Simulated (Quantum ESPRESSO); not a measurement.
# Band extrema and thermoelectric coefficients of CaSe, part 3 of 4

Aim: where do the bands of CaSe have their extrema, how heavy are electrons and holes, and what Seebeck coefficient follows?

Quantum ESPRESSO 7.5; DFT PBE, scalar-relativistic, plane waves, PseudoDojo norm-conserving pseudopotentials, table sr-pbe-0.4.1-standard.

So far, gap on the ground-state mesh (eV): step 2 (a first look on a coarse mesh) 2.03.

The database entry behind the starting cell differs from later determinations by our own check (0.1 to 0.3 % short, probably kX units), so it need not match the best structure at ambient conditions.

### 4. Band mesh and path

A mesh of 20×20×20 points at fixed density shows where the extrema lie and feeds the interpolation.

nscf.in

```
&control
  verbosity = 'high'
   calculation = 'nscf'
   prefix = 'x'
   outdir = './tmp'
   pseudo_dir = './pseudo'
/
&system
  nbnd = 21
   ibrav = 0
   nat = 2
   ntyp = 2
   ecutwfc = 86.0
   occupations = 'fixed'
/
&electrons
  diago_full_acc = .true.
  diago_thr_init = 1.0d-9
   conv_thr = 1.0d-12
   mixing_beta = 0.7
   electron_maxstep = 100
/
ATOMIC_SPECIES
 Ca     40.0780  Ca.upf
 Se     78.9710  Se.upf
CELL_PARAMETERS angstrom
     0.000000000    2.956000000    2.956000000
     2.956000000    0.000000000    2.956000000
     2.956000000    2.956000000    0.000000000
ATOMIC_POSITIONS crystal
 Ca     0.000000000   0.000000000   0.000000000
 Se     0.500000000   0.500000000   0.500000000
K_POINTS automatic
 20 20 20 0 0 0
```

Launch:

```console
$ OMP_NUM_THREADS=1 mpirun -n 8 pw.x -nk 8 -in nscf.in > nscf.out
```

The log of the run:

```text
[banner, memory and clock lines left out]
Program PWSCF v.7.5

     Atomic positions and unit cell read from directory:
     ./tmp/x.save/

     Message from routine setup:
     using ibrav=0 with symmetry is DISCOURAGED, use correct ibrav instead

     G-vector sticks info

     bravais-lattice index     =            0
     lattice parameter (alat)  =       7.8998  a.u.
     unit-cell volume          =     348.6100 (a.u.)^3
     number of atoms/cell      =            2
     number of atomic types    =            2
     number of electrons       =        26.00
     number of Kohn-Sham states=           21
     kinetic-energy cutoff     =      86.0000  Ry
     charge density cutoff     =     344.0000  Ry
     Exchange-correlation= PBE
                           (   1   4   3   4   0   0   0)

     celldm(1)=   7.899840  celldm(2)=   0.000000  celldm(3)=   0.000000
     celldm(4)=   0.000000  celldm(5)=   0.000000  celldm(6)=   0.000000

     crystal axes: (cart. coord. in units of alat)
               a(1) = (   0.000000   0.707107   0.707107 )
               a(2) = (   0.707107   0.000000   0.707107 )
               a(3) = (   0.707107   0.707107   0.000000 )

     reciprocal axes: (cart. coord. in units 2 pi/alat)
               b(1) = ( -0.707107  0.707107  0.707107 )
               b(2) = (  0.707107 -0.707107  0.707107 )
               b(3) = (  0.707107  0.707107 -0.707107 )

     PseudoPot. # 1 for Ca read from file:
     ./pseudo/Ca.upf
     Pseudo is Norm-conserving + core correction, Zval = 10.0
     Using radial grid of 1766 points,  6 beta functions with:
                l(1) =   0
                l(2) =   0
                l(3) =   1
                l(4) =   1
                l(5) =   2
                l(6) =   2

     PseudoPot. # 2 for Se read from file:
     ./pseudo/Se.upf
     Pseudo is Norm-conserving + core correction, Zval = 16.0
     Using radial grid of 1214 points,  6 beta functions with:
                l(1) =   0
                l(2) =   0
                l(3) =   1
                l(4) =   1
                l(5) =   2
                l(6) =   2

     atomic species   valence    mass     pseudopotential
     Ca               10.00    40.07800     Ca( 1.00)
     Se               16.00    78.97100     Se( 1.00)

     48 Sym. Ops., with inversion, found

   Cartesian axes

     site n.     atom                  positions (alat units)
         1        Ca     tau(   1) = (   0.0000000   0.0000000   0.0000000  )
         2        Se     tau(   2) = (   0.7071068   0.7071068   0.7071068  )

   Crystallographic axes

     site n.     atom                  positions (cryst. coord.)
         1        Ca     tau(   1) = (  0.0000000  0.0000000  0.0000000  )
         2        Se     tau(   2) = (  0.5000000  0.5000000  0.5000000  )

     number of k points=   256
                       cart. coord. in units 2pi/alat
        k(    1) = (   0.0000000   0.0000000   0.0000000), wk =   0.0002500
        k(    2) = (   0.0353553   0.0353553  -0.0353553), wk =   0.0020000
        k(    3) = (   0.0707107   0.0707107  -0.0707107), wk =   0.0020000
        k(    4) = (   0.1060660   0.1060660  -0.1060660), wk =   0.0020000
        k(    5) = (   0.1414214   0.1414214  -0.1414214), wk =   0.0020000
        k(    6) = (   0.1767767   0.1767767  -0.1767767), wk =   0.0020000
        [...]

                       cryst. coord.
        k(    1) = (   0.0000000   0.0000000   0.0000000), wk =   0.0002500
        k(    2) = (  -0.0000000  -0.0000000   0.0500000), wk =   0.0020000
        k(    3) = (  -0.0000000  -0.0000000   0.1000000), wk =   0.0020000
        k(    4) = (   0.0000000   0.0000000   0.1500000), wk =   0.0020000
        k(    5) = (  -0.0000000  -0.0000000   0.2000000), wk =   0.0020000
        k(    6) = (   0.0000000   0.0000000   0.2500000), wk =   0.0020000
        [...]

     Dense  grid:    37461 G-vectors     FFT dimensions: (  48,  48,  48)

     Dynamical RAM for                 wfc:       1.50 MB

     Dynamical RAM for     wfc (w. buffer):       1.50 MB

     Dynamical RAM for           str. fact:       1.14 MB

     Dynamical RAM for           local pot:       0.00 MB

     Dynamical RAM for          nlocal pot:       2.58 MB

     Dynamical RAM for                qrad:       2.98 MB

     Dynamical RAM for          rho,v,vnew:       4.25 MB

     Dynamical RAM for           G-vectors:       2.43 MB

     Dynamical RAM for          h,s,v(r/c):       0.08 MB

     Dynamical RAM for          <psi|beta>:       0.01 MB

     Dynamical RAM for                 psi:       3.01 MB

     Dynamical RAM for                hpsi:       3.01 MB

     Dynamical RAM for      wfcinit/wfcrot:       3.02 MB

     The potential is recalculated from file :
     ./tmp/x.save/charge-density

     Starting wfcs are   14 randomized atomic wfcs +    7 random wfcs

     Band Structure Calculation
     Davidson diagonalization with overlap

     Computing kpt #:     1  of    32 on this pool

     Computing kpt #:     2  of    32 on this pool

     Computing kpt #:     3  of    32 on this pool

     Computing kpt #:     4  of    32 on this pool

     Computing kpt #:     5  of    32 on this pool

     Computing kpt #:     6  of    32 on this pool

     Computing kpt #:     7  of    32 on this pool

     Computing kpt #:     8  of    32 on this pool

     Computing kpt #:     9  of    32 on this pool

     Computing kpt #:    10  of    32 on this pool

     Computing kpt #:    11  of    32 on this pool

     Computing kpt #:    12  of    32 on this pool

     Computing kpt #:    13  of    32 on this pool

     Computing kpt #:    14  of    32 on this pool

     Computing kpt #:    15  of    32 on this pool

     Computing kpt #:    16  of    32 on this pool

[...]
Computing kpt #:    25  of    32 on this pool

     Computing kpt #:    26  of    32 on this pool

     Computing kpt #:    27  of    32 on this pool

     Computing kpt #:    28  of    32 on this pool

     Computing kpt #:    29  of    32 on this pool

     Computing kpt #:    30  of    32 on this pool

     Computing kpt #:    31  of    32 on this pool

     Computing kpt #:    32  of    32 on this pool

     ethr =  1.00E-09,  avg # of iterations = 41.1

     End of band structure calculation

          k = 0.0000 0.0000 0.0000 (  4645 PWs)   bands (ev):

   -38.5217 -38.5217 -38.5137 -38.5137 -38.5137 -32.3623 -13.3471 -13.3471
   -13.3471  -4.3902   7.4141   7.4141   7.4141  10.7677  11.1237  11.1237
    11.1237  11.6900  11.6900  17.1343  19.7483

          k = 0.0354 0.0354-0.0354 (  4669 PWs)   bands (ev):

   -38.5217 -38.5217 -38.5137 -38.5137 -38.5137 -32.3621 -13.3500 -13.3473
   -13.3473  -4.3749   7.2625   7.3712   7.3712  10.8961  11.1609  11.1609
    11.1645  11.7570  11.7570  17.1821  19.6208

          k = 0.0707 0.0707-0.0707 (  4699 PWs)   bands (ev):

   -38.5217 -38.5217 -38.5137 -38.5137 -38.5137 -32.3617 -13.3583 -13.3479
   -13.3479  -4.3301   6.8832   7.2536   7.2536  11.0162  11.2638  11.2638
    11.4791  11.9536  11.9536  17.2776  19.3679

          k = 0.1061 0.1061-0.1061 (  4717 PWs)   bands (ev):

   -38.5217 -38.5217 -38.5137 -38.5137 -38.5137 -32.3609 -13.3712 -13.3487
   -13.3487  -4.2592   6.4001   7.0874   7.0874  11.0417  11.4181  11.4181
    12.0334  12.2620  12.2620  17.2758  19.0639

     [... levels at further points cut ...]
          k =-0.7071 0.3536 0.0000 (  4712 PWs)   bands (ev):

   -38.5218 -38.5216 -38.5136 -38.5136 -38.5135 -32.3531 -13.4048 -13.4048
   -13.3866  -3.7226   5.4322   5.4322   5.7415  11.8181  11.8181  12.6662
    13.1491  13.4573  16.0523  16.4389  16.9592

     highest occupied, lowest unoccupied level (ev):     7.4141    9.4439

     XML data file, pseudopotentials, collected wavefunctions
```

It took 72 s on 8 MPI ranks of Arm Neoverse N1, shared host; peak memory 0.08 GiB.

Numbers from this step:

```
gap on the band mesh : 2.030 eV
```

### 5. Curvature at the band edges

The curvature is taken from levels at small steps around each extremum, in 13 directions and at two step lengths.

bands.in, as its differences from nscf.in of step 4:

```diff
@@ -2,3 +2,3 @@
   verbosity = 'high'
-   calculation = 'nscf'
+   calculation = 'bands'
    prefix = 'x'
@@ -32,3 +32,12 @@
  Se     0.500000000   0.500000000   0.500000000
-K_POINTS automatic
- 20 20 20 0 0 0
+K_POINTS crystal
+ 106
+   0.000000000 -0.500000000 -0.500000000 1
+   0.000000000 -0.481181520 -0.481181520 1
+   0.018818480 -0.500000000 -0.481181520 1
+   0.018818480 -0.481181520 -0.500000000 1
+   0.013306675 -0.486693325 -0.473386650 1
+  -0.013306675 -0.486693325 -0.500000000 1
+   0.013306675 -0.473386650 -0.486693325 1
+  -0.013306675 -0.500000000 -0.486693325 1
+      [... 98 more points cut here ...]
```

Launch:

```console
$ OMP_NUM_THREADS=1 mpirun -n 8 pw.x -nk 8 -in bands.in > bands.out
```

The log of the run:

```text
[banner, memory and clock lines left out]
Program PWSCF v.7.5

     Atomic positions and unit cell read from directory:
     ./tmp/x.save/

     Message from routine setup:
     using ibrav=0 with symmetry is DISCOURAGED, use correct ibrav instead

     G-vector sticks info

     bravais-lattice index     =            0
     lattice parameter (alat)  =       7.8998  a.u.
     unit-cell volume          =     348.6100 (a.u.)^3
     number of atoms/cell      =            2
     number of atomic types    =            2
     number of electrons       =        26.00
     number of Kohn-Sham states=           21
     kinetic-energy cutoff     =      86.0000  Ry
     charge density cutoff     =     344.0000  Ry
     Exchange-correlation= PBE
                           (   1   4   3   4   0   0   0)

     celldm(1)=   7.899840  celldm(2)=   0.000000  celldm(3)=   0.000000
     celldm(4)=   0.000000  celldm(5)=   0.000000  celldm(6)=   0.000000

     crystal axes: (cart. coord. in units of alat)
               a(1) = (   0.000000   0.707107   0.707107 )
               a(2) = (   0.707107   0.000000   0.707107 )
               a(3) = (   0.707107   0.707107   0.000000 )

     reciprocal axes: (cart. coord. in units 2 pi/alat)
               b(1) = ( -0.707107  0.707107  0.707107 )
               b(2) = (  0.707107 -0.707107  0.707107 )
               b(3) = (  0.707107  0.707107 -0.707107 )

     PseudoPot. # 1 for Ca read from file:
     ./pseudo/Ca.upf
     Pseudo is Norm-conserving + core correction, Zval = 10.0
     Using radial grid of 1766 points,  6 beta functions with:
                l(1) =   0
                l(2) =   0
                l(3) =   1
                l(4) =   1
                l(5) =   2
                l(6) =   2

     PseudoPot. # 2 for Se read from file:
     ./pseudo/Se.upf
     Pseudo is Norm-conserving + core correction, Zval = 16.0
     Using radial grid of 1214 points,  6 beta functions with:
                l(1) =   0
                l(2) =   0
                l(3) =   1
                l(4) =   1
                l(5) =   2
                l(6) =   2

     atomic species   valence    mass     pseudopotential
     Ca               10.00    40.07800     Ca( 1.00)
     Se               16.00    78.97100     Se( 1.00)

     48 Sym. Ops., with inversion, found

   Cartesian axes

     site n.     atom                  positions (alat units)
         1        Ca     tau(   1) = (   0.0000000   0.0000000   0.0000000  )
         2        Se     tau(   2) = (   0.7071068   0.7071068   0.7071068  )

   Crystallographic axes

     site n.     atom                  positions (cryst. coord.)
         1        Ca     tau(   1) = (  0.0000000  0.0000000  0.0000000  )
         2        Se     tau(   2) = (  0.5000000  0.5000000  0.5000000  )

     number of k points=   106
                       cart. coord. in units 2pi/alat
        k(    1) = (  -0.7071068   0.0000000   0.0000000), wk =   0.0188679
        k(    2) = (  -0.6804934  -0.0000000   0.0000000), wk =   0.0188679
        k(    3) = (  -0.7071068   0.0266133   0.0000000), wk =   0.0188679
        k(    4) = (  -0.7071068   0.0000000   0.0266133), wk =   0.0188679
        k(    5) = (  -0.6882883   0.0188185   0.0000000), wk =   0.0188679
        k(    6) = (  -0.6882883  -0.0188185   0.0000000), wk =   0.0188679
        [...]

                       cryst. coord.
        k(    1) = (   0.0000000  -0.5000000  -0.5000000), wk =   0.0188679
        k(    2) = (  -0.0000000  -0.4811815  -0.4811815), wk =   0.0188679
        k(    3) = (   0.0188185  -0.5000000  -0.4811815), wk =   0.0188679
        k(    4) = (   0.0188185  -0.4811815  -0.5000000), wk =   0.0188679
        k(    5) = (   0.0133067  -0.4866933  -0.4733866), wk =   0.0188679
        k(    6) = (  -0.0133067  -0.4866933  -0.5000000), wk =   0.0188679
        [...]

     Dense  grid:    37461 G-vectors     FFT dimensions: (  48,  48,  48)

     Dynamical RAM for                 wfc:       1.50 MB

     Dynamical RAM for     wfc (w. buffer):       1.50 MB

     Dynamical RAM for           str. fact:       1.14 MB

     Dynamical RAM for           local pot:       0.00 MB

     Dynamical RAM for          nlocal pot:       2.58 MB

     Dynamical RAM for                qrad:       2.98 MB

     Dynamical RAM for          rho,v,vnew:       4.25 MB

     Dynamical RAM for           G-vectors:       2.43 MB

     Dynamical RAM for          h,s,v(r/c):       0.08 MB

     Dynamical RAM for          <psi|beta>:       0.01 MB

     Dynamical RAM for                 psi:       3.01 MB

     Dynamical RAM for                hpsi:       3.01 MB

     Dynamical RAM for      wfcinit/wfcrot:       3.02 MB

     The potential is recalculated from file :
     ./tmp/x.save/charge-density

     Starting wfcs are   14 randomized atomic wfcs +    7 random wfcs

     Band Structure Calculation
     Davidson diagonalization with overlap

     Computing kpt #:     1  of    14 on this pool

     Computing kpt #:     2  of    14 on this pool

     Computing kpt #:     3  of    14 on this pool

     Computing kpt #:     4  of    14 on this pool

     Computing kpt #:     5  of    14 on this pool

     Computing kpt #:     6  of    14 on this pool

     Computing kpt #:     7  of    14 on this pool

     Computing kpt #:     8  of    14 on this pool

     Computing kpt #:     9  of    14 on this pool

     Computing kpt #:    10  of    14 on this pool

     Computing kpt #:    11  of    14 on this pool

     Computing kpt #:    12  of    14 on this pool

     Computing kpt #:    13  of    14 on this pool

     Computing kpt #:    14  of    14 on this pool

     ethr =  1.00E-09,  avg # of iterations = 46.3

     End of band structure calculation

          k =-0.7071 0.0000 0.0000 (  4720 PWs)   bands (ev):

   -38.5219 -38.5216 -38.5138 -38.5135 -38.5135 -32.3530 -13.4296 -13.3802
   -13.3802  -3.8118   4.8921   6.4798   6.4798   9.4439  12.4543  12.4841
    13.4393  13.4516  13.4516  17.5539  18.2116

          k =-0.6805-0.0000 0.0000 (  4720 PWs)   bands (ev):

   -38.5219 -38.5216 -38.5138 -38.5135 -38.5135 -32.3531 -13.4294 -13.3801
   -13.3801  -3.8127   4.8912   6.4815   6.4815   9.4481  12.4513  12.4910
    13.4448  13.4506  13.4506  17.5490  18.2101

          k =-0.7071 0.0266 0.0000 (  4724 PWs)   bands (ev):

   -38.5219 -38.5216 -38.5138 -38.5135 -38.5135 -32.3530 -13.4294 -13.3804
   -13.3803  -3.8105   4.8952   6.4673   6.4676   9.4652  12.4617  12.5077
    13.4372  13.4446  13.4516  17.5380  18.1933

          k =-0.7071 0.0000 0.0266 (  4724 PWs)   bands (ev):

   -38.5219 -38.5216 -38.5138 -38.5135 -38.5135 -32.3530 -13.4294 -13.3804
   -13.3803  -3.8105   4.8952   6.4673   6.4676   9.4652  12.4617  12.5077
    13.4372  13.4446  13.4516  17.5380  18.1933

     [... levels at further points cut ...]
          k = 0.0115-0.0115-0.0115 (  4669 PWs)   bands (ev):

   -38.5217 -38.5217 -38.5137 -38.5137 -38.5137 -32.3623 -13.3475 -13.3472
   -13.3472  -4.3885   7.3972   7.4094   7.4094  10.7836  11.1265  11.1278
    11.1278  11.6972  11.6972  17.1397  19.7335

     XML data file, pseudopotentials, collected wavefunctions
```

Elapsed: 30 s, on 8 MPI ranks; peak memory 0.08 GiB.

This step gave:

| Property | Result |
| --- | --- |
| gap | 2.030 eV |
| least direct gap at the extrema | 2.964 eV |

Principal masses from central differences at 0.008 and 0.03 1/Å; none where several bands meet, where no mass tensor could be fitted or where the gap at the point is too small for a parabola; 0.04 and 0.08 1/Å away from Γ, extrapolated to zero step, since the plane-wave count jumps with k. Band extrema:

```
      band  point  k1    k2    k3  valleys in the zone  degeneracy  E - E_VBM (eV)  direct gap there (eV)  m1 (m_e)  m2 (m_e)  m3 (m_e)  DOS mass of one valley (m_e)  conductivity mass (m_e)  non-parabolicity (1/eV)
conduction      X   0  -0.5  -0.5                    3           1            2.03                  2.964     0.285     0.285      1.42                         0.487                    0.389                        -
   valence      Γ   0     0     0                    1           3               0                  3.354         -         -         -                             -                        -                        -
```

Cartesian directions of the cell. Directional masses, by row:

```
      band  point  branch from the edge  offset from the edge (eV)  m along 100 (m_e)  m along 010 (m_e)  m along 001 (m_e)  m along 110 (m_e)  m along 101 (m_e)  m along 011 (m_e)  m along 111 (m_e)
conduction      X                     1                          0               1.42              0.285              0.285              0.475              0.475              0.285              0.389
   valence      Γ                     1                          0               0.96               0.96               0.96              0.958              0.958              0.958              0.737
   valence      Γ                     2                          0               0.96               0.96               0.96               0.66               0.66               0.66              0.737
   valence      Γ                     3                          0              0.179              0.179              0.179              0.195              0.195              0.195              0.202
```

The band alignment (eV, zero at the valence-band maximum):

```
              energy (eV)
conduction X         2.03
   valence Γ         0.00
   valence Γ         0.00
   valence Γ         0.00
```

The refined gap is 2.030 eV, within a few meV of the value on the ground-state mesh. The valence top is threefold here, which spin–orbit coupling would split.

(Continued in part 4 of 4.)

[Launcher and loader lines and one remark on files are left out of these logs.]

[Logs are printed without paths, hosts, clocks, repeated set-up lines and the standing remarks that a program may print on its own settings, such as how far it seeks lower states.]

[Hosts, paths, dates, database ids (printed as entryN), source tags and the programs' standing remarks are cut or masked in the printed files.]
